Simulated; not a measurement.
**Formation energy and levels of the substitutional impurity Na_C in C (Fd-3m)**

Aim: at which Fermi levels does Na_C in C (Fd-3m) change its charge? The model is a cell of 128 host atoms with 1 C taken out and 1 Na put in.

Calculated with an electronic-structure code; place-levels on PBEsol runs: charge-transition levels and formation energies with image-charge correction and potential alignment at the atomic sites; PAW set soft_1.

The experiments to compare with:

“Fermi level pinning by defects can explain the large reported carbon 1s binding energy variations in diamond” (2019, arxiv:1902.02958) quotes from earlier work for C, diamond (bulk crystal): band gap (band gap, experimental literature value) 5.5 eV [literature value quoted in passing in the introduction; temperature not stated].

**1. The structure**

The cell holds 128 atoms: 127 C and 1 Na. Cell: a = 10.052 Å, b = 10.052 Å, c = 10.052 Å, α = 60.0°, β = 60.0°, γ = 60.0°. It derives from C (space group Fd-3m). Nearest the centre at fractional (0.500, 0.500, 0.500): Na85 at 0.00 Å, C86 at 1.54 Å, C84 at 1.54 Å, C78 at 1.54 Å, C54 at 1.54 Å, C87 at 2.51 Å, C83 at 2.51 Å, C79 at 2.51 Å.

Known beforehand: the electronic dielectric constant, 5.87, and the static one, 5.87, from a response run on this crystal (DFPT, PBEsol) at that run's own cell.

The cell's shortest repeat is 10.1 Å.

**2. What was run first**

A transition level is the Fermi level at which two charge states cost the same, so each charge needs its own total energy, at its own relaxed structure.

Random displacements of about 0.05 Å break the site symmetry at the start, so that the relaxation can reach a distorted minimum if there is one. Forces are taken at one point at (¼, ¼, ¼). The cell holds 2 electrons more than the neutral one, with a uniform background that keeps it neutral on the whole. The electron count is odd, so at least one spin is unpaired; this run locks the moment at 1 μB.

The sampling was tested on the host first: at the k-points planned (1x1x1 shifted 0.25 0.25 0.25) its energy lies 0.034 eV an atom from the dense-mesh value, so the final energies take a denser sampling.

One of the inputs; charge, spin and start change from state to state.

qm2_M1.relax_smeared/input.yaml

```yaml
crystal:
  lattice:
    - [0.0, 7.10752372, 7.10752372]
    - [7.10752372, 0.0, 7.10752372]
    - [7.10752372, 7.10752372, 0.0]
  atoms:
    - { symbol: C, position: [0.0, 0.0, 0.0] }
    - { symbol: C, position: [0.0625, 0.0625, 0.0625] }
[... 43 atom lines left out ...]
    - { symbol: C, position: [0.3125, 0.3125, 0.5625] }
[... 6 atom lines left out ...]
    - { symbol: C, position: [0.25, 0.5, 0.5] }
    - { symbol: C, position: [0.3125, 0.5625, 0.5625] }
    - { symbol: C, position: [0.25, 0.5, 0.75] }
    - { symbol: C, position: [0.3125, 0.5625, 0.8125] }
[... 4 atom lines left out ...]
    - { symbol: C, position: [0.25, 0.75, 0.5] }
[... 15 atom lines left out ...]
    - { symbol: C, position: [0.5, 0.25, 0.5] }
    - { symbol: C, position: [0.5625, 0.3125, 0.5625] }
    - { symbol: C, position: [0.5, 0.25, 0.75] }
    - { symbol: C, position: [0.5625, 0.3125, 0.8125] }
[... 2 atom lines left out ...]
    - { symbol: C, position: [0.5, 0.5, 0.25] }
    - { symbol: C, position: [0.5625, 0.5625, 0.3125] }
    - { symbol: Na, position: [0.5, 0.5, 0.5] }
    - { symbol: C, position: [0.5625, 0.5625, 0.5625] }
    - { symbol: C, position: [0.5, 0.5, 0.75] }
[... 3 atom lines left out ...]
    - { symbol: C, position: [0.5, 0.75, 0.25] }
[... 1 atom line left out ...]
    - { symbol: C, position: [0.5, 0.75, 0.5] }
[... 15 atom lines left out ...]
    - { symbol: C, position: [0.75, 0.25, 0.5] }
[... 5 atom lines left out ...]
    - { symbol: C, position: [0.75, 0.5, 0.25] }
[... 1 atom line left out ...]
    - { symbol: C, position: [0.75, 0.5, 0.5] }
[... 10 atom lines left out ...]
    - { symbol: C, position: [0.8125, 0.8125, 0.8125] }
  host:
    repeats: [4, 4, 4]
    atoms:
      - { symbol: C, position: [0.0, 0.0, 0.0] }
      - { symbol: C, position: [0.25, 0.25, 0.25] }
total_charge: -2
basis:
  ecutwfc: 420
  xc_grid: 2
hamiltonian:
  xc: pbesol
  pseudopotentials: { kind: paw, paw: { folder: soft_1 }, xc_functional: pbe }
kpoints:
  mp_grid: { grid: [1, 1, 1], shift: [0.25, 0.25, 0.25] }
magnetization:
  spin_polarized: true
  initial_magnetization: 1
  spin_locking: { lock_magnetization: hard }
scf:
  occupations: { method: fermi_dirac, width: 0.01 }
  max_iter: 100
output:
  forces: true
  charged_corrections:
    epsilon: 5.87
    static_epsilon: 5.87
    defect_position: [0.5, 0.5, 0.5]
relax:
  f_tol: 0.02
  max_steps: 80
  random_displacement: { amplitude: 0.05, seed: 2624 }
checkpoint:
  write: "../qm2_M1.relax_smeared.run"
  compress: false
  write_wavefunctions: true
  write_every: 100000
```

The run is started by

```bash
$ dft run input.yaml --threads 4 --pin off --max-ram 15073MiB --backend cpu --events-out ev --progress --plain --runs-dir out
```

The relaxed structure is kept and the sampling changed to a 2×2×2 shifted mesh.

The run of this state that the levels use, under PBEsol:

qm2_M1.point/input.yaml

```yaml
crystal:
  checkpoint: "../qm2_M1.relax_smeared.run"
  host: checkpoint
total_charge: -2
basis:
  ecutwfc: 420
  xc_grid: 2
hamiltonian:
  xc: pbesol
  pseudopotentials: { kind: paw, paw: { folder: soft_1 }, xc_functional: pbe }
kpoints:
  mp_grid: { grid: [2, 2, 2], shift: [0.5, 0.5, 0.5] }
magnetization:
  spin_polarized: true
  initial_magnetization: 1
  spin_locking: { lock_magnetization: hard }
scf:
  occupations: { method: fermi_dirac, width: 0.01 }
  max_iter: 100
output:
  forces: true
  eigenvalues: true
  charged_corrections:
    epsilon: 5.87
    static_epsilon: 5.87
    defect_position: [0.5, 0.5, 0.5]
  eigenstates: { localisation: true }
  populations: true
  efg: {}
checkpoint:
  read: "../qm2_M1.relax_smeared.run"
  write: "../qm2_M1.point.run"
  compress: false
  write_wavefunctions: false
  write_every: 100000
```

Relaxations under PBEsol at one point at (¼, ¼, ¼); times on 4 threads of Arm Neoverse V2, shared host:

| charge | moment (μB) | occupations | outcome | steps | largest displacement against the far atoms (Å) | time |
| --- | --- | --- | --- | --- | --- | --- |
| −2 | 1 | fixed | not converged | 1 | - | 3.3 min |
| −2 | 1 | fermi-dirac | converged | 13 | 0.37 | 6.6 min |
| −1 | 0 | fixed | converged | 9 | 0.41 | 3.8 min |
| −1 | 2 | fixed | converged | 12 | 0.38 | 7.7 min |
| 0 | 1 | fixed | converged | 9 | 0.42 | 5.5 min |
| 0 | 3 | fixed | converged | 6 | 0.37 | 2.8 min |
| +1 | 0 | fixed | not converged | 2 | - | 2 min |
| +1 | 0 | fermi-dirac | converged | 13 | 0.43 | 3.7 min |
| +1 | 2 | fixed | converged | 8 | 0.38 | 4.9 min |

Single points under PBEsol at a 2×2×2 shifted mesh; times on 4 threads of Arm Neoverse V2, shared host:

| charge | moment (μB) | occupations | outcome | time |
| --- | --- | --- | --- | --- |
| −2 | 1 | fermi-dirac | converged | 4.6 min |
| −1 | 0 | fermi-dirac | converged | 2.4 min |
| −1 | 2 | fermi-dirac | converged | 4.2 min |
| 0 | 1 | fermi-dirac | converged | 3.1 min |
| 0 | 3 | fermi-dirac | converged | 4 min |
| +1 | 0 | fermi-dirac | converged | 1.9 min |
| +1 | 2 | fermi-dirac | converged | 6 min |

Distances (Å) from Na85 to the nearest atoms after relaxation with PBEsol:

| charge | moment (μB) | 1. | 2. | 3. | 4. | 5. | 6. |
| --- | --- | --- | --- | --- | --- | --- | --- |
| −2 | 1 | C 1.88 | C 1.88 | C 1.88 | C 1.92 | C 2.48 | C 2.48 |
| −1 | 0 | C 1.86 | C 1.88 | C 1.90 | C 1.93 | C 2.45 | C 2.47 |
| −1 | 2 | C 1.87 | C 1.87 | C 1.88 | C 1.95 | C 2.42 | C 2.42 |
| 0 | 1 | C 1.87 | C 1.91 | C 1.91 | C 1.91 | C 2.48 | C 2.48 |
| 0 | 3 | C 1.89 | C 1.89 | C 1.89 | C 1.90 | C 2.53 | C 2.53 |
| +1 | 0 | C 1.87 | C 1.87 | C 1.95 | C 1.96 | C 2.41 | C 2.41 |
| +1 | 2 | C 1.90 | C 1.91 | C 1.91 | C 1.91 | C 2.51 | C 2.51 |

**3. Levels against the band edges, PBEsol**

A charged cell interacts with its images and the background, and its potential has another zero than the host's. place-levels removes the first by a point-charge model, screened by the static dielectric constant since the ions have relaxed around the charge, and the second by comparing potentials at atoms far from the defect.

The host is a run of the defect-free crystal in the same cutoffs, grids and k-points, so that basis and sampling errors cancel in part in the differences. The host is run in a cell of 2 atoms on a matching mesh. Its band edges are searched through the zone by a band path, so the gap is smaller than, or equal to, that on the mesh. Chemical potentials are energies per atom of C (diamond) and Na (bcc), run with the same functional and cutoff. Carbon is taken as diamond, which semilocal functionals can put about 0.1 eV an atom over graphite.

levels.point.yaml

```yaml
host:
  run: host.point.run
states: [qm2_M1.point.run, qm1.point.run, qm1_M2.point.run, q0_M1.point.run, q0_M3.point.run, qp1.point.run, qp1_M2.point.run]
geometry_from:
  qm2_M1.point.run: qm2_M1.relax_smeared.run
  qm1.point.run: qm1.relax.run
  qm1_M2.point.run: qm1_M2.relax.run
  q0_M1.point.run: q0_M1.relax.run
  q0_M3.point.run: q0_M3.relax.run
  qp1.point.run: qp1.relax_smeared.run
  qp1_M2.point.run: qp1_M2.relax.run
  host.point.run: host.relax.run
chemical_potentials:
  C:
    energy: -246.668769
    dataset: "<sha256 of the dataset>"
  Na:
    energy: -1475.868459
    dataset: <sha256 of the dataset>
epsilon: 5.87
static_epsilon: 5.87
vertical:
  - { from: qm2_M1.point.run, to: qm2_M1.point_neutral.run }
  - { from: qm1.point.run, to: qm1.point_neutral.run }
  - { from: qm1_M2.point.run, to: qm1_M2.point_neutral.run }
  - { from: qp1.point.run, to: qp1.point_neutral.run }
  - { from: qp1_M2.point.run, to: qp1_M2.point_neutral.run }
```

The run is started by

```bash
$ dft place-levels levels.point.yaml -- --threads 4 --pin off --max-ram 15073MiB
```

Numbers of over 12 decimals in the logs are rounded to 6 here.

The log of the run:

```text
[... repeated set-up lines and file paths are left out, and long positions are rounded to six places ...]
(+1/0) 0.814 eV above the valence edge, 3.206 eV under the conduction edge
(0/-1) 2.304 eV above the valence edge, 1.715 eV under the conduction edge
(-1/-2) 3.532 eV above the valence edge, 0.487 eV under the conduction edge
formation energy of charge +1: +12.626 eV with the Fermi level at the valence edge
formation energy of charge 0: +13.440 eV with the Fermi level at the valence edge
formation energy of charge -1: +15.745 eV with the Fermi level at the valence edge
formation energy of charge -2: +19.277 eV with the Fermi level at the valence edge
vertical -2 to 0: no energy, since no alignment is typed
  the change from vertical[0].from (qm2_M1.point.run) to vertical[0].to (qm2_M1.point_neutral.run): by its potential at epsilon 5.87 it stands at 0.533 0.513 0.532, with an rms radius of about 2.3 Å (1.3 1.4 1.3 Å across the planes of the cell's vectors); [...]
vertical -1 to 0: no energy, since no alignment is typed
  the change from vertical[1].from (qm1.point.run) to vertical[1].to (qm1.point_neutral.run): by its potential at epsilon 5.87 it stands at 0.503 0.533 0.533, with an rms radius of about 2.3 Å (1.5 1.3 1.2 Å across the planes of the cell's vectors); [...]
vertical -1 to 0: no energy, since no alignment is typed
  the change from vertical[2].from (qm1_M2.point.run) to vertical[2].to (qm1_M2.point_neutral.run): by its potential at epsilon 5.87 it stands at 0.530 0.497 0.530, with an rms radius of about 2.4 Å (1.3 1.5 1.3 Å across the planes of the cell's vectors); [...]
vertical +1 to 0: no energy, since no alignment is typed
  the change from vertical[3].from (qp1.point.run) to vertical[3].to (qp1.point_neutral.run): by its potential at epsilon 5.87 it stands at 0.563 0.523 0.540, with an rms radius of about 2.6 Å (1.3 1.6 1.6 Å across the planes of the cell's vectors); [...]
vertical +1 to 0: no energy, since no alignment is typed
  the change from vertical[4].from (qp1_M2.point.run) to vertical[4].to (qp1_M2.point_neutral.run): by its potential at epsilon 5.87 it stands at 0.528 0.538 0.538, with an rms radius of about 2.5 Å (1.5 1.4 1.4 Å across the planes of the cell's vectors); [...]
  edges by pbesol, gap 4.020 eV; the host is sampled to repeats of 20.10 Å
  the defect's cells are sampled to repeats of 20.10 Å, like sampling
  charge +1: -32803.7097 eV with its correction of +0.355 eV, at epsilon 5.87, aligned at sites: -0.0411 eV, mean over 41 atomic sites at or beyond 5.03 Å from the defect at [0.5000, 0.5000, 0.5000], with +0.000000 for the charge's moments and without [...]
  charge 0: +0.000 eV for its dipole among its images, +0.000 omitted
  charge -1: -32773.5234 eV with its correction of +0.321 eV, at epsilon 5.87, aligned at sites: +0.0747 eV, mean over 41 atomic sites at or beyond 5.03 Å from the defect at [0.5000, 0.5000, 0.5000], with +0.000000 for the charge's moments and without [...]
  charge -2: -32756.4571 eV with its correction of +1.333 eV, at epsilon 5.87, aligned at sites: +0.1246 eV, mean over 41 atomic sites at or beyond 5.03 Å from the defect at [0.5000, 0.5000, 0.5000], with +0.000000 for the charge's moments and without [...]
  states[0] (qm2_M1.point.run): levels filled in part (TS 0.011 eV): its energy is of no whole electron's
  charge +1: states[6] (qp1_M2.point.run) stands 0.004 eV higher, with a moment of 2.00 μB against 0.00
  charge 0: states[3] (q0_M1.point.run) stands 0.075 eV higher, with a moment of 1.00 μB against 3.00
  charge -1: states[1] (qm1.point.run) stands 0.280 eV higher, with a moment of 0.00 μB against 2.00
  states[1] (qm1.point.run): levels filled in part (TS 0.023 eV): its energy is of no whole electron's
  of states[5] (qp1.point.run): it parts from the run at its places by a charge that spreads by about 1.6 Å along one vector (1.4 Å or more is wide), by its potential at epsilon 5.87, taken for that of held ions (one typed too small widens it), where the cell [...]
  of states[2] (qm1_M2.point.run): it parts from the run at its places by a charge that spreads by about 1.5 Å along one vector (1.4 Å or more is wide), by its potential at epsilon 5.87, taken for that of held ions (one typed too small widens it), where the [...]
  of states[0] (qm2_M1.point.run): it parts from the run that its charge is read beside by 2 carriers, of which the mean alone is read, by its potential at epsilon 5.87, taken for that of held ions (one typed too small widens it): that is narrow, but one of [...]
  of states[6] (qp1_M2.point.run): it parts from the run at its places by a charge that spreads by about 1.5 Å along one vector (1.4 Å or more is wide), by its potential at epsilon 5.87, taken for that of held ions (one typed too small widens it), where the [...]
  of states[1] (qm1.point.run): it parts from the run at its places by a charge that spreads by about 1.5 Å along one vector (1.4 Å or more is wide), by its potential at epsilon 5.87, taken for that of held ions (one typed too small widens it), where the cell [...]
  vertical[0].from (qm2_M1.point.run): levels filled in part (TS 0.011 eV): its energy is of no whole electron's
  of vertical[0].from (qm2_M1.point.run): it parts from the run that its charge is read beside by 2 carriers, of which the mean alone is read, by its potential at epsilon 5.87, taken for that of held ions (one typed too small widens it): that is narrow, but [...]
  vertical[1].from (qm1.point.run): levels filled in part (TS 0.023 eV): its energy is of no whole electron's
  of vertical[1].from (qm1.point.run): it parts from the run at its places by a charge that spreads by about 1.5 Å along one vector (1.4 Å or more is wide), by its potential at epsilon 5.87, taken for that of held ions (one typed too small widens it), where [...]
  of vertical[2].from (qm1_M2.point.run): it parts from the run at its places by a charge that spreads by about 1.5 Å along one vector (1.4 Å or more is wide), by its potential at epsilon 5.87, taken for that of held ions (one typed too small widens it), [...]
  of vertical[2].to (qm1_M2.point_neutral.run): it set out from the moments of a save, which an earlier run chose (saved_moments_taken); seeded_moment_not_kept
  of vertical[3].from (qp1.point.run): it parts from the run at its places by a charge that spreads by about 1.6 Å along one vector (1.4 Å or more is wide), by its potential at epsilon 5.87, taken for that of held ions (one typed too small widens it), where [...]
  of vertical[4].from (qp1_M2.point.run): its moments are held at its close (magnetization.spin_locking), by a field of 0.069 eV a Bohr magneton, and its energy and levels are of the state that this holds: a run that lets them go can end lower; [...]
  of vertical[4].to (qp1_M2.point_neutral.run): it set out from the moments of a save, which an earlier run chose (saved_moments_taken)
```

Wall time 0.95 s (4 threads of Arm Neoverse V2, shared host).

Levels between the charges placed, in eV above the valence top:

|  | gap (eV) | (+1/0) | (0/−1) | (−1/−2) |
| --- | --- | --- | --- | --- |
| PBEsol | 4.02 | 0.81 | 2.30 | 3.53 |

Corrections by state:

| charge | moment (μB) | image terms and alignment (eV) | band filling (eV) | ε used | over the lowest of its charge, as the program ranks them, band filling apart (eV) |
| --- | --- | --- | --- | --- | --- |
| +1 | 0.0 | 0.355 | - | 5.87 | 0.000 |
| 0 | 3.0 | 0.000 | - | - | 0.000 |
| −1 | 2.0 | 0.321 | - | 5.87 | 0.000 |
| −2 | 1.0 | 1.333 | - | 5.87 | 0.000 |
| +1 | 2.0 | 0.365 | - | 5.87 | 0.004 |
| 0 | 1.0 | 0.000 | - | - | 0.075 |
| −1 | 0.0 | 0.323 | - | 5.87 | 0.280 |

The charged structures listed were also run neutral, and place-levels reads from each pair, by the potential or the spins, how wide the charge is by which they differ; that can be the carrier of either run.

| charge | rms radius (Å) | spread where it is widest against the cell (Å) | wide from (Å) | reading |
| --- | --- | --- | --- | --- |
| +1 | 2.6 | 1.57 | 1.42 | wide |
| −1 | 2.4 | 1.52 | 1.42 | wide |
| −2 | 2.3 | 1.42 | 1.42 | narrow |

The neutral runs of these pairs need not share the spin of the lowest neutral state, and very wide values only mean spread over the cell.

From the program's caveats on the states, each cut to its opening words:

- charge +1: it parts from the run at its places by a charge that spreads by about 1.6 Å along one vector (1.4 Å or more is wide), by its potential at epsilon 5.87, taken [...]
- charge −1 (2 μB), +1 (2 μB), −1: it parts from the run at its places by a charge that spreads by about 1.5 Å along one vector (1.4 Å or more is wide), by its potential at epsilon 5.87, taken [...]
- charge −1 (2 μB): its alignment with the host at atomic sites is doubtful: the mean over the far sites moves by +0.0598 eV from their farther parts to their nearer, more than [...]
- charge −2 (1 μB): it parts from the run that its charge is read beside by 2 carriers, of which the mean alone is read, by its potential at epsilon 5.87, taken for that of held [...]
- charge −2 (1 μB): its alignment with the host at atomic sites is doubtful: the mean over the far sites moves by +0.0794 eV from their farther parts to their nearer, more than [...]
- charge +1 (2 μB): its moments are held at its close (magnetization.spin_locking), by a field of 0.069 eV a Bohr magneton, and its energy and levels are of the state that this [...]
- charge −1: its alignment with the host at atomic sites is doubtful: the mean over the far sites moves by +0.0604 eV from their farther parts to their nearer, more than [...]

Chemical potentials of the elements' reference phases, run alike. Formation energies (elemental references), with the Fermi level at the valence top and at the conduction bottom (gap 4.02 eV):

| charge | at valence top (eV) | at conduction bottom (eV) | correction included (eV) |
| --- | --- | --- | --- |
| +1 | 12.63 | 16.65 | 0.35 |
| 0 | 13.44 | 13.44 | 0.00 |
| −1 | 15.74 | 11.72 | 0.32 |
| −2 | 19.28 | 11.24 | 1.33 |

```tsv
Fermi level (eV)	lowest formation energy (eV)
0.00	12.63
0.37	12.99
0.73	13.36
1.10	13.44
1.46	13.44
1.83	13.44
2.19	13.44
2.56	13.19
2.92	12.82
3.29	12.46
3.65	11.97
4.02	11.24
```

**4. Outcome**

```json
{
 "gap of the host": "4.02 eV (PBEsol)",
 "level (plus 1/0)": "0.81 eV above the valence top",
 "level (0/minus 1)": "2.30 eV above the valence top",
 "level (minus 1/minus 2)": "3.53 eV above the valence top",
 "lowest of the charges placed, just above the valence top (0.02 eV)": "+1",
 "lowest of the charges placed, just below the conduction bottom (0.02 eV)": "−2",
 "lowest formation energy at mid-gap of the charges run, elemental references": "13.44 eV"
}
```

Of the charges placed (−2, −1, 0 and +1), the lowest changes at 0.81 eV (+1/0), 2.30 eV (0/−1) and 3.53 eV (−1/−2) above the valence top, in a gap of 4.02 eV. (−1/−2) lies nearer to a band edge than the share of the finite-size correction in it (1.01 eV), and that correction holds for a localised charge alone. Charges above +1 and below −2 were not placed, so these runs say nothing of levels that involve them. States placed: +1 at 0 μB and 2 μB; 0 at 3 μB and 1 μB; −1 at 2 μB and 0 μB; −2 at 1 μB. Other spin states or structures, where not listed, weren't placed. Na is taken at its element; compounds, which aren't counted here, bound the chemical potentials and would shift these formation energies. The program doubts the alignment of potentials for at least one state, a sign that the cell is small. Limits: PBEsol makes the gap too small and tends to spread out bound carriers; force components of up to 0.54 eV/Å remain in a run at the final settings.

Calculation against experiment:

| quantity | measured | PBEsol |
| --- | --- | --- |
| band gap (least gap of the host) (eV) | 5.5 | 4.02 (-1.48 eV) |

Measured values from arxiv:1902.02958 (2019).

Verdict: The band gap is off by -1.48 eV: a clear miss. Local and semilocal functionals usually give gaps below the measured ones. Zero-point and thermal motion shift the measured gap.

[Logs are printed without paths, hosts, clocks, repeated set-up lines and the standing remarks that a program may print on its own settings, such as how far it seeks lower states.]

[Hosts, paths, dates, database ids (printed as entryN), source tags and the programs' standing remarks are cut or masked in the printed files.]

[Where a table of states has a column of steps, it counts the stored structures, which are thinned; the runs took as many ionic steps or more.]

[A defect's name tells the site on which it was built; relaxed atoms can leave that site.]

[For some hosts the program warned that the k-mesh of the response run may be too coarse for force constants and the static dielectric constant; such warnings are not shown here.]
